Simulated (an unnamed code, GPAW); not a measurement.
## InS3I (model structure): what the settings do to the optical spectrum

Aim: to see which settings the spectrum of InS3I (model structure) depends on. The structure is a model built here, which may or may not match a known phase. It was built so: All O replaced by S and Tl replaced by In in the R3m structure of TlIO3. The cell is first relaxed with the unnamed code.

Method: DFT, revPBE, plane-wave PAW (GPAW data sets), scalar-relativistic, RPA, optical limit, in GPAW 26.7.0.

**1. Set-up**

It takes space group R3m (No. 160, trigonal). Conventional cell: a = 7.643 Å, b = 7.643 Å, c = 9.662 Å, α = 90.00°, β = 90.00°, γ = 120.00°. Nearest to I lie 3 S at 2.21 Å. Nearest to In lie 3 S at 3.57 Å. Nearest to S lie 1 I at 2.21 Å. All O replaced by S and Tl replaced by In in the R3m structure of TlIO3. Farther neighbours and most contacts between anions are not listed.

As a file:

```cif
data_structure
_symmetry_space_group_name_H-M 'R3m:H'
_symmetry_Int_Tables_number 160
_cell_length_a 7.6430
_cell_length_b 7.6430
_cell_length_c 9.6620
_cell_angle_alpha 90.000
_cell_angle_beta 90.000
_cell_angle_gamma 120.000
_cell_volume 488.79
loop_
_atom_site_label
_atom_site_type_symbol
_atom_site_symmetry_multiplicity
_atom_site_Wyckoff_symbol
_atom_site_fract_x
_atom_site_fract_y
_atom_site_fract_z
_atom_site_occupancy
I1 I 3 a 0.33333 0.66667 0.16853 1
In1 In 3 a 0.33333 0.66667 0.67542 1
S1 S 9 b 0.18620 0.37241 0.27569 1
```

**2. Relaxation**

The structure was built or cut out here, so it is relaxed before any spectrum is computed.

This step: DFT, revPBE, plane-wave PAW, default files, scalar-relativistic, relaxation (unnamed code).

Contents of input.yaml:

```yaml
crystal:
  lattice:
    - [3.82147996, 2.20633249, 3.22067733]
    - [-3.82147996, 2.20633249, 3.22067733]
    - [0.0, -4.41266497, 3.22067733]
  atoms:
    - { symbol: I, position: [0.50186733, 0.50186733, 0.50186733] }
    - { symbol: In, position: [0.00875085, 0.00875085, 0.00875085] }
    - { symbol: S, position: [0.46189709, 0.46189709, 0.90328765] }
    - { symbol: S, position: [0.46189709, 0.90328765, 0.46189709] }
    - { symbol: S, position: [0.90328765, 0.46189709, 0.46189709] }
kpoints:
  mp_grid: { grid: [4, 4, 4] }
scf:
  occupations: { method: fermi_dirac, width: 0.05 }
hamiltonian:
  xc: revpbe
output:
  forces: true
  stress: true
  write_density: true
  write_potential: true
  elf: true
  volumetric_format: npy
relax:
  f_tol: 0.02
  max_steps: 50
  cell: {}
```

Run with:

```sh
$ dft run input.yaml --threads 1 --pin off --max-ram 4096MiB --backend cpu --events-out ev --progress --plain --runs-dir out
```

Numbers of over 12 decimals in the logs are rounded to 6 here.

Output:

```text
Engine: dft, aarch64-unknown-linux-gnu
Pseudopotentials: kind: paw
Pseudopotential: I, paw, valence charge 17, recommended cutoff 420 eV (normal), I.paw
Pseudopotential: In, paw, valence charge 13, recommended cutoff 420 eV (normal), In.paw
Pseudopotential: S, paw, valence charge 6, recommended cutoff 420 eV (normal), S.paw
Functional definition: revPBE
  parameter kappa = 1.245
[...]
cell:  # Å, volume = 189.1554 Å³
    - [3.665218, 2.116115, 4.064701]
    - [-3.665218, 2.116115, 4.064701]
    - [0, -4.232229, 4.064701]
  atoms:
    - { symbol: I, position: [0.517062, 0.517062, 0.517062] }
    - { symbol: In, position: [0.060228, 0.060228, 0.060228] }
    - { symbol: S, position: [0.413944, 0.413944, 0.932521] }
    - { symbol: S, position: [0.413944, 0.932521, 0.413944] }
    - { symbol: S, position: [0.932521, 0.413944, 0.413944] }
[key lines of the parts left out:]
SCF converged after 9 iterations
Free energy (F): -15834.768197 eV
Fermi energy:    2.819743 eV
P = ⅓ Tr σ = 0.0067 GPa (0.067 kbar)
```

Run time: 82 s. Hardware: 1 thread of Arm Neoverse V2, shared host; peak memory 0.41 GiB.

Relaxation path:

| step | energy less that of the first step (eV) | largest force component (eV/Å) | pressure (GPa) | volume (Å³) |
| --- | --- | --- | --- | --- |
| 1 | 0.0000 | 2.5092 | 5.73 | 162.93 |
| 2 | -0.6699 | 0.1681 | 0.09 | 168.99 |
| 3 | -0.7668 | 0.1849 | -0.06 | 171.14 |
| 4 | -0.8754 | 0.0984 | 0.26 | 169.80 |
| 5 | -0.9274 | 0.0871 | 0.48 | 171.36 |
| 6 | -0.9413 | 0.0658 | 0.01 | 176.34 |
| 7 | -0.9422 | 0.0118 | 0.00 | 176.25 |
| 8* | -0.9553 | 0.0124 | 0.15 | 176.25 |
| 9 | -0.9623 | 0.0334 | 0.11 | 179.21 |
| 10 | -0.9669 | 0.0042 | 0.05 | 184.83 |
| 11 | -0.9672 | 0.0374 | -0.04 | 187.33 |
| 12 | -0.9674 | 0.0027 | 0.01 | 189.16 |
| 13* | -0.9683 | 0.0026 | 0.01 | 189.16 |

Relaxation steps marked * repeat the geometry before them on a plane-wave basis chosen anew for their cell, so energy and pressure can jump there.

Forces are held to the 6 operations that the run works with; a distortion that breaks them can't arise in this run.

| cell as run | before | after | change |
| --- | --- | --- | --- |
| a (Å) | 5.463 | 5.868 | +7.4 % |
| b (Å) | 5.463 | 5.868 | +7.4 % |
| c (Å) | 5.463 | 5.868 | +7.4 % |
| α (°) | 88.78 | 77.31 | -12.9 % |
| β (°) | 88.78 | 77.31 | -12.9 % |
| γ (°) | 88.78 | 77.31 | -12.9 % |
| volume (Å³/atom) | 32.59 | 37.83 | +16.1 % |

The atoms that moved most (Å, as changes of fractional coordinates times the final cell):

| atom | dx | dy | dz | length |
| --- | --- | --- | --- | --- |
| In2 | 0.000 | 0.000 | 0.628 | 0.628 |
| S4 | -0.283 | 0.163 | -0.271 | 0.424 |
| S5 | 0.283 | 0.163 | -0.271 | 0.424 |
| S3 | 0.000 | -0.327 | -0.271 | 0.424 |
| I1 | 0.000 | 0.000 | 0.185 | 0.185 |

Final coordinates:

```
I In S
1.0
     3.66522    2.11611    4.06470
    -3.66522    2.11611    4.06470
     0.00000   -4.23223    4.06470
I In S
1 1 3
Direct
  0.51706 0.51706 0.51706
  0.06023 0.06023 0.06023
  0.41394 0.41394 0.93252
  0.41394 0.93252 0.41394
  0.93252 0.41394 0.41394
```

The relaxation ends with a largest force component of 0.0026 eV/Å and a pressure of 0.01 GPa.

**3. Ground state**

The self-consistent density comes first; it also tells whether there is a gap, which decides the occupations and the need for a Drude term.

This step: DFT, revPBE, plane-wave PAW (GPAW data sets), scalar-relativistic, ground state (GPAW 26.7.0).

Contents of gs.py:

```python
from ase import Atoms
from ase.dft.bandgap import bandgap
from gpaw import GPAW, PW, FermiDirac

atoms = Atoms(['I', 'In', 'S', 'S', 'S'],
              cell=[[3.66521789, 2.11611454, 4.06470124],
                    [-3.66521789, 2.11611454, 4.06470124],
                    [0.00000000, -4.23222907, 4.06470124]],
              scaled_positions=[[0.51706163, 0.51706163, 0.51706163],
                                [0.06022849, 0.06022849, 0.06022849],
                                [0.41394422, 0.41394422, 0.93252146],
                                [0.41394422, 0.93252146, 0.41394422],
                                [0.93252146, 0.41394422, 0.41394422]],
              pbc=[True, True, True])
atoms.calc = GPAW(mode=PW(400), xc='revPBE', kpts={'size': (4, 4, 4), 'gamma': True},
                  occupations=FermiDirac(0.05), maxiter=150, txt='gs.txt')
print('energy (eV)', atoms.get_potential_energy())
print('Fermi level (eV)', atoms.calc.get_fermi_level())
print('valence electrons', atoms.calc.get_number_of_electrons())
print('gap (eV)', bandgap(atoms.calc, output=None)[0])
print('direct gap (eV)', bandgap(atoms.calc, direct=True, output=None)[0])
atoms.calc.write('gs.gpw')
```

Run with:

```sh
$ OMP_NUM_THREADS=1 python gs.py
```

Output:

```text
__  _  _
 | _ |_)|_||  |
 |__||  | ||/\| - 26.7.0

Versions:
  Python: 3.12.14
  ASE:    3.29.0
  Numpy:  2.5.5
  Scipy:  1.18.1
  Libxc:  7.0.0

Input parameters:
  mode=PW(ecut=400.0),
  kpts=MonkhorstPack(size=(4, 4, 4), gamma=True),
  maxiter=150,
  occupations=Occupations(name='fermi-dirac', width=0.05, fixmagmom=False),
  xc=XC(name='revPBE')

Diagonalizing LCAO Hamiltonian
Converting LCAO to pw mode

[...]
|         23 |         5.256 |     0.000 |
|         24 |         6.076 |     0.000 |

Gap: 0.705 eV
Transition (v -> c):
  (s=0, k=23, n=18, [0.50, 0.50, 0.50]) -> (s=0, k=0, n=19, [0.00, 0.00, 0.00])
Direct/indirect transitions are different
Direct gap: 0.733 eV
Transition at: (s=0, k=23, n=18, [0.50, 0.50, 0.50])

--- standard output ---
energy (eV) -12.703769
Fermi level (eV) 1.599262
valence electrons 38.0
gap (eV) 0.705491
direct gap (eV) 0.732548
[key lines of the parts left out:]
Converged in 9 steps
Free energy:     -12.703805
dipole moment: (0.000000, -0.000000, -6.326775)  # |e|*Ang
```

Numbers from this step:

* energy: -12.70 eV
* Fermi energy: 1.599 eV
* gap on the k-mesh: 0.7055 eV
* direct gap on the mesh: 0.7325 eV
* electrons: 38

There is a gap, 0.71 eV on this mesh (points off the mesh can give less), so no carriers' term is needed.

**4. Bands for the response**

The response needs many more empty bands than the density does.

This step: DFT, revPBE, plane-wave PAW (GPAW data sets), scalar-relativistic, bands at fixed density (GPAW 26.7.0).

Contents of nscf.py:

```python
from ase.dft.bandgap import bandgap
from gpaw import GPAW, FermiDirac

calc = GPAW('gs.gpw').fixed_density(kpts={'size': (6, 6, 6), 'gamma': True}, nbands=54, convergence={'bands': 48},
                                    occupations=FermiDirac(0.001), txt='nscf.txt')
print('gap (eV)', bandgap(calc, output=None)[0])
print('direct gap (eV)', bandgap(calc, direct=True, output=None)[0])
calc.write('full.gpw', mode='all')
```

Run with:

```sh
$ OMP_NUM_THREADS=1 python nscf.py
```

Output:

```text
Diagonalizing LCAO Hamiltonian
Converting LCAO to pw mode
convergence criteria:
- Maximum integral of absolute [eigenst]ate change: 4e-08 eV^2 / valence electron
maximum number of iterations: 150

SCF iterations
|iter     |      energy | eigst |  dens |
|iter:   1||             | +3.10 |       |
|iter:   2||             | +1.82 |       |
|iter:   3||             | +1.01 |       |
[...]
|iter:  14||             | -6.65 |       |
|iter:  15||             | -7.15 |       |
|iter:  16||             | -7.56c|       |
SCF steps: 16
  __  _  _
 | _ |_)|_||  |
 |__||  | ||/\| - 26.7.0

Versions:
  Python: 3.12.14
  ASE:    3.29.0
  Numpy:  2.5.5
  Scipy:  1.18.1
  Libxc:  7.0.0

Input parameters:
  mode=PW(ecut=400.0),
  convergence={'bands': 48},
  gpts=array([28, 28, 28]),
  kpts=MonkhorstPack(size=(6, 6, 6), gamma=True),
  maxiter=150,
  nbands=54,
  occupations=Occupations(name='fermi-dirac', width=0.001, fixmagmom=False),
  parallel={},
  xc=XC(name='revPBE')

--- standard output ---
gap (eV) 0.705491
direct gap (eV) 0.732548
```

**5. Dielectric function, RPA**

Transitions between filled and empty bands, summed over the zone, give the optical response, so mesh, band count and broadening shape it.

The induced potential is part of this response.

This step: DFT, revPBE, plane-wave PAW (GPAW data sets), scalar-relativistic, RPA, optical limit (GPAW 26.7.0).

Contents of df.py:

```python
from gpaw.response.df import DielectricFunction

df = DielectricFunction('full.gpw', frequencies={'type': 'nonlinear', 'domega0': 0.03, 'omega2': 8},
                        ecut=30,
                        eta=0.1,
                        nbands=48,
                        txt='df.txt')
for direction in ['x', 'z']:
    df.get_dielectric_function(xc='RPA', direction=direction, filename=f'df_{direction}.csv')
```

Run with:

```sh
$ OMP_NUM_THREADS=1 python df.py
```

Output:

```text
Using integrator: PointIntegrator
NonLinearFrequencyDescriptor(from 0.000 to 31.274 eV, 399 points)
Nonperiodic BCs:  [False False False]
Using integrator: PointIntegrator
NonLinearFrequencyDescriptor(from 0.000 to 31.274 eV, 399 points)
Nonperiodic BCs:  [False False False]

Calculating chi0 body with:
    Ground state adapter containing:
    Number of spins: 1
    Number of kpoints: 216
    Number of irreducible kpoints: 68
    Number of completely occupied states: 19
    Number of partially occupied states: 19

    Linear response parametrization:
    q_c: [0.0, 0.0, 0.0]
[...]
Calculating chi0 optical extensions with:
    Ground state adapter containing:
    Number of spins: 1
    Number of kpoints: 216
    Number of irreducible kpoints: 68
    Number of completely occupied states: 19
    Number of partially occupied states: 19

    Linear response parametrization:
    Number of frequency points: 399
    Planewave cutoff: 30.0
    Number of bands: 48
    Number of planewaves: 69
    Broadening (eta): 0.1
Integrating chi0 head and wings.

Symmetries of q_c:
    Direct symmetries (Uq -> q): 2
    Indirect symmetries (TUq -> q): 2
In total 4 allowed symmetries.

68 groups of equivalent kpoints. 68.518519% reduction.

Integral kind: spectral function wings
```

This step gave:

| Item | Value |
| --- | --- |
| electronic dielectric constant ε∞, mean over x, y and z (by symmetry where fewer were run) | 7.060 |

The Im ε has structure finer than the step of the table below, so its rows give means over 0.5 eV, whole bins alone (the curve runs from 0 to 10.7 eV). Peaks (eV: height): E ∥ x 1.52: 7.25, 4.29: 5.28, 5.82: 3.64, 8.21: 3.26; E ∥ z 1.31: 2.42, 5.42: 6.35, 8.58: 2.59.

Sum at mesh points, not converged in k; values under the direct gap are tails of Lorentzian lines. Table of Im ε by photon energy; means over each step:

| photon energy (eV) | E ∥ x | E ∥ z |
| --- | --- | --- |
| 0.5 | 0.284 | 0.0935 |
| 1.0 | 2.90 | 1.14 |
| 1.5 | 6.73 | 1.71 |
| 2.0 | 6.64 | 0.952 |
| 2.5 | 5.84 | 1.35 |
| 3.0 | 4.74 | 1.65 |
| 3.5 | 3.23 | 1.30 |
| 4.0 | 3.98 | 1.57 |
| 4.5 | 4.81 | 2.04 |
| 5.0 | 3.66 | 3.49 |
| 5.5 | 2.75 | 5.16 |
| 6.0 | 3.41 | 2.01 |
| 6.5 | 1.82 | 1.10 |
| 7.0 | 1.83 | 1.21 |
| 7.5 | 2.12 | 1.22 |
| 8.0 | 2.66 | 1.48 |
| 8.5 | 2.75 | 2.15 |
| 9.0 | 2.59 | 1.87 |
| 9.5 | 2.04 | 1.67 |
| 10.0 | 1.82 | 1.61 |

**6. Coarser mesh, 2×2×2**

The spectrum is a sum over the zone, so the mesh is the first thing to converge.

This step: DFT, revPBE, plane-wave PAW (GPAW data sets), scalar-relativistic, bands at fixed density (GPAW 26.7.0).

nscf.py: that of step 4 with these lines changed.

```diff
@@ -3,3 +3,3 @@
 
-calc = GPAW('gs.gpw').fixed_density(kpts={'size': (6, 6, 6), 'gamma': True}, nbands=54, convergence={'bands': 48},
+calc = GPAW('gs.gpw').fixed_density(kpts={'size': (2, 2, 2), 'gamma': True}, nbands=54, convergence={'bands': 48},
                                     occupations=FermiDirac(0.001), txt='nscf.txt')
```

Run with:

```sh
$ OMP_NUM_THREADS=1 python nscf.py
```

Output:

```text
Diagonalizing LCAO Hamiltonian
Converting LCAO to pw mode
convergence criteria:
- Maximum integral of absolute [eigenst]ate change: 4e-08 eV^2 / valence electron
maximum number of iterations: 150

SCF iterations
|iter     |      energy | eigst |  dens |
|iter:   1||             | +3.11 |       |
|iter:   2||             | +1.81 |       |
|iter:   3||             | +1.00 |       |
[...]
|iter:  15||             | -7.03 |       |
|iter:  16||             | -7.38 |       |
|iter:  17||             | -7.79c|       |
SCF steps: 17
  __  _  _
 | _ |_)|_||  |
 |__||  | ||/\| - 26.7.0

Versions:
  Python: 3.12.14
  ASE:    3.29.0
  Numpy:  2.5.5
  Scipy:  1.18.1
  Libxc:  7.0.0

Input parameters:
  mode=PW(ecut=400.0),
  convergence={'bands': 48},
  gpts=array([28, 28, 28]),
  kpts=MonkhorstPack(size=(2, 2, 2), gamma=True),
  maxiter=150,
  nbands=54,
  occupations=Occupations(name='fermi-dirac', width=0.001, fixmagmom=False),
  parallel={},
  xc=XC(name='revPBE')

--- standard output ---
gap (eV) 0.705491
direct gap (eV) 0.732548
```

Against step 4 (now k-mesh 2×2×2), the gap on the k-mesh stays at 0.71 eV.

**7. Dielectric function on the coarser mesh, 2×2×2**

This step: DFT, revPBE, plane-wave PAW (GPAW data sets), scalar-relativistic, RPA, optical limit (GPAW 26.7.0).

df.py: that of step 5 with these lines changed.

```diff
@@ -7,3 +7,3 @@
                         txt='df.txt')
-for direction in ['x', 'z']:
+for direction in ['x']:
     df.get_dielectric_function(xc='RPA', direction=direction, filename=f'df_{direction}.csv')
```

Run with:

```sh
$ OMP_NUM_THREADS=1 python df.py
```

Output:

```text
Using integrator: PointIntegrator
NonLinearFrequencyDescriptor(from 0.000 to 31.274 eV, 399 points)
Nonperiodic BCs:  [False False False]
Using integrator: PointIntegrator
NonLinearFrequencyDescriptor(from 0.000 to 31.274 eV, 399 points)
Nonperiodic BCs:  [False False False]

Calculating chi0 body with:
    Ground state adapter containing:
    Number of spins: 1
    Number of kpoints: 8
    Number of irreducible kpoints: 6
    Number of completely occupied states: 19
    Number of partially occupied states: 19

    Linear response parametrization:
    q_c: [0.0, 0.0, 0.0]
[...]
Integral kind: spectral function

Calculating chi0 optical extensions with:
    Ground state adapter containing:
    Number of spins: 1
    Number of kpoints: 8
    Number of irreducible kpoints: 6
    Number of completely occupied states: 19
    Number of partially occupied states: 19

    Linear response parametrization:
    Number of frequency points: 399
    Planewave cutoff: 30.0
    Number of bands: 48
    Number of planewaves: 69
    Broadening (eta): 0.1
Integrating chi0 head and wings.

Symmetries of q_c:
    Direct symmetries (Uq -> q): 2
    Indirect symmetries (TUq -> q): 2
In total 4 allowed symmetries.

6 groups of equivalent kpoints. 25.0% reduction.

Integral kind: spectral function wings
```

Numbers from this step:

- electronic dielectric constant ε∞ along x: 11.24

The sum runs over mesh points 0.56 Å⁻¹ apart with no interpolation, so peaks are partly noise of the mesh; over so small a direct gap single mesh points weigh heavily, so ε∞, n and their changes from run to run can be far off.

The Im ε has structure finer than the step of the table below, so its rows give means over 0.25 eV, whole bins alone (the curve runs from 0 to 10.7 eV). Peaks (eV: height): base run 1.521: 7.25, 4.290: 5.28, 5.816: 3.64, 8.208: 3.26; dielectric function on the coarser mesh, 2×2×2 1.521: 16.5, 2.243: 18.0, 3.850: 6.97, 5.867: 6.23, 8.330: 3.74.

The runs together. Table of Im ε by photon energy; means over each step:

| photon energy (eV) | base run | dielectric function on the coarser mesh, 2×2×2 |
| --- | --- | --- |
| 0.25 | 0.104 | 0.136 |
| 0.50 | 0.260 | 0.319 |
| 0.75 | 0.653 | 0.666 |
| 1.00 | 2.69 | 1.84 |
| 1.25 | 5.80 | 7.05 |
| 1.50 | 6.98 | 14.1 |
| 1.75 | 6.68 | 13.3 |
| 2.00 | 6.84 | 10.3 |
| 2.25 | 6.09 | 15.0 |
| 2.50 | 6.01 | 7.98 |
| 2.75 | 5.21 | 6.64 |
| 3.00 | 4.85 | 5.94 |
| 3.25 | 3.91 | 4.11 |
| 3.50 | 3.15 | 3.96 |
| 3.75 | 3.18 | 5.78 |
| 4.00 | 3.92 | 5.04 |
| 4.25 | 5.00 | 3.96 |
| 4.50 | 4.79 | 4.29 |
| 4.75 | 4.23 | 3.76 |
| 5.00 | 3.72 | 4.57 |
| 5.25 | 3.02 | 2.84 |
| 5.50 | 2.58 | 2.79 |
| 5.75 | 3.31 | 4.59 |
| 6.00 | 3.56 | 3.73 |
| 6.25 | 2.64 | 2.16 |
| 6.50 | 1.67 | 1.60 |
| 6.75 | 1.66 | 2.20 |
| 7.00 | 1.82 | 2.73 |
| 7.25 | 2.04 | 2.15 |
| 7.50 | 2.15 | 3.35 |
| 7.75 | 2.12 | 2.19 |
| 8.00 | 2.65 | 1.69 |
| 8.25 | 3.11 | 3.03 |
| 8.50 | 2.68 | 2.68 |
| 8.75 | 2.65 | 1.79 |
| 9.00 | 2.69 | 1.96 |
| 9.25 | 2.19 | 1.88 |
| 9.50 | 2.06 | 1.67 |
| 9.75 | 1.86 | 1.48 |
| 10.00 | 1.80 | 1.65 |
| 10.25 | 1.85 | 1.95 |
| 10.50 | 1.67 | 2.55 |

ε∞ along x goes from 8.44 to 11.2.

**8. Results**

```yaml
electronic_dielectric_constant_eps_infinity_mean_over_x_y_and_z_by_symmetry_where_fewer_were_run_rpa: 7.06
```

In words: ε∞ moves in “dielectric function on the coarser mesh, 2×2×2, E ∥ x” (+33 %). On the mesh the gap is 0.71 eV and the least direct gap 0.73 eV. Excitons and phonon-assisted transitions are missing; revPBE gaps are as a rule too small, which pulls the onset down and ε∞ up. Spin-orbit coupling is left out although heavy atoms are present. The curves end at 11 eV, about where the summed bands run out. The cell grew by 16 % in the relaxation, which can come from the guessed start or, where layers or molecules are weakly bound, from the missing dispersion term; a larger cell lowers ε. In the base run the sum runs over mesh points 0.19 Å⁻¹ apart with no interpolation, so peaks are partly noise of the mesh; over so small a direct gap single mesh points weigh heavily, so ε∞, n and their changes from run to run can be far off. Besides steps told in other documents, this task had 1 run with a known fault of program or setting; those not told in a step above aren't shown.

[Machine, clock and banner lines and Python warnings are left out of the logs.]

[Logs are printed without paths, hosts, clocks, repeated set-up lines and the standing remarks that a program may print on its own settings, such as how far it seeks lower states.]

[Hosts, paths, dates, database ids (printed as entryN), source tags and the programs' standing remarks are cut or masked in the printed files.]
